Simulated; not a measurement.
# GdZnPO: which magnetic order is lowest

Does GdZnPO prefer parallel or opposed moments?

Program: an electronic-structure code. Level of theory: PBEsol with U = 6 eV on Gd f; plane-wave spin-polarised DFT, collinear, default PAW files, self-consistent single point. Results are calculated unless marked as measured.

### 1. Starting point

It takes space group R-3m (No. 166, trigonal). Conventional cell: a = 3.935 Å, b = 3.935 Å, c = 30.653 Å, α = 90.00°, β = 90.00°, γ = 120.00°. Nearest to Gd lie 4 O at 2.30 to 2.35 Å and 3 P at 3.03 Å. Nearest to Zn lie 4 P at 2.39 to 2.57 Å. Nearest to P lie 4 Zn at 2.39 to 2.57 Å and 3 Gd at 3.03 Å. O has 4 Gd at 2.30 to 2.35 Å nearest. Farther neighbours and most contacts between anions are not listed.

### 2. Start 1: ferro ++

The density is converged from the given moments; the state reached depends on that start.

All moments start parallel, the simplest order.

Input file input.yaml:

```yaml
crystal:
  lattice:
    - [1.9677440335, 1.1360775474, 10.2175061798]
    - [-1.9677440335, 1.1360775474, 10.2175061798]
    - [0.0, -2.2721550949, 10.2175061798]
  atoms:
    - { symbol: Gd, position: [0.380382, 0.380382, 0.380382], spin: 7.0 }
    - { symbol: Gd, position: [0.619618, 0.619618, 0.619618], spin: 7.0 }
    - { symbol: Zn, position: [0.803722, 0.803722, 0.803722] }
    - { symbol: Zn, position: [0.196278, 0.196278, 0.196278] }
    - { symbol: P, position: [0.112484, 0.112484, 0.112484] }
    - { symbol: P, position: [0.887516, 0.887516, 0.887516] }
    - { symbol: O, position: [0.694708, 0.694708, 0.694708] }
    - { symbol: O, position: [0.305292, 0.305292, 0.305292] }
magnetization:
  spin_polarized: true
kpoints:
  mp_grid: { grid: [10, 10, 10] }
hamiltonian:
  xc: pbesol
  hubbard: { sites: [{ species: Gd, l: f, u_eff: 6.0 }] }
scf:
  occupations: { method: fermi_dirac, width: 0.1 }
checkpoint:
  write: ground.run
  compress: false
  write_wavefunctions: false
  write_every: 100000
```

Command:

```bash
dft run input.yaml --threads 4 --pin off --max-ram 8192MiB --backend cpu --events-out ev --progress --plain --runs-dir out
```

Planned after this: start 2: antiferro q=(0,0,1/2) +−+−; run 3 (antiferro +−); start 4: antiferro q=(0,0,1/2) +−−+; energies of the orders. Settings of the main run: cutoff 420 eV, 10×10×10 k-mesh, Fermi-Dirac occupations, smearing width 0.1 eV, start orbitals atoms.

In doubt: couplings from runs with rigid moments are approximate, which bears on exchange couplings and what follows from them.

Before running: what should come out for the largest site moment in that state?

Opposed moments of equal size cancel, so the cell has no net moment. Of the runs that finished, the antiferromagnetic state from the start «antiferro +−» lies lowest, with moments up to 6.86 μB, 1.5 meV a magnetic atom below the next, a ferromagnetic state. The two lowest states lie so close that the mesh, the functional or spin–orbit coupling could swap them.

| Property | Result |
| --- | --- |
| lowest state found | antiferromagnetic (started as antiferro +−) |
| largest site moment in that state | 6.86 μB |
| net moment a cell in that state | 0 μB |
| next state | ferromagnetic, 1.54 meV a magnetic atom higher |

The moments on Gd change by no more than 1 % between the orders, so they keep their size. A coupling run on the lowest state with moments reads a negative rotation (-1.2 meV a cell at q = (0.08, 0.42, -0.17) of its cell, a point of a coarse mesh), so another order, collinear or not, may lie lower; for orders in the ranking the self-consistent energies outweigh this reading. Not in the ranking, since the run did not finish: «antiferro q=(0,0,1/2) +−+−» and «antiferro q=(0,0,1/2) +−−+».

Measured cost of this study's runs, whether or not they are used above (PBEsol+U, spin-polarised, GdZnPO, cutoff 420 eV), all on 4 threads of Arm Neoverse V2, shared host:

| run | atoms | k-mesh | runs | wall time |
| --- | --- | --- | --- | --- |
| SCF | 8 | 10×10×10 | 2 | 57 to 83 s each |
| SCF (stopped at its time limit) | 16 | 10×10×5 | 2 | 4.9 to 5 min each |
| SCF, exchange couplings and bands, from a saved state | 8 | 10×10×10 | 1 | 12 min |

Each time is that of one step. Some steps read the files of earlier runs, which need not all be listed here.

[Logs and program files are shortened in this print: banners, set-up blocks, solver, clock and traceback lines can be left out without a mark of their own.]

[Logs are printed without paths, hosts, clocks, repeated set-up lines and the standing remarks that a program may print on its own settings, such as how far it seeks lower states.]

[Hosts, paths, dates, database ids (printed as entryN), source tags and the programs' standing remarks are cut or masked in the printed files.]

[Where a cell is said to come from a database of computed structures, the database is the Materials Project.]
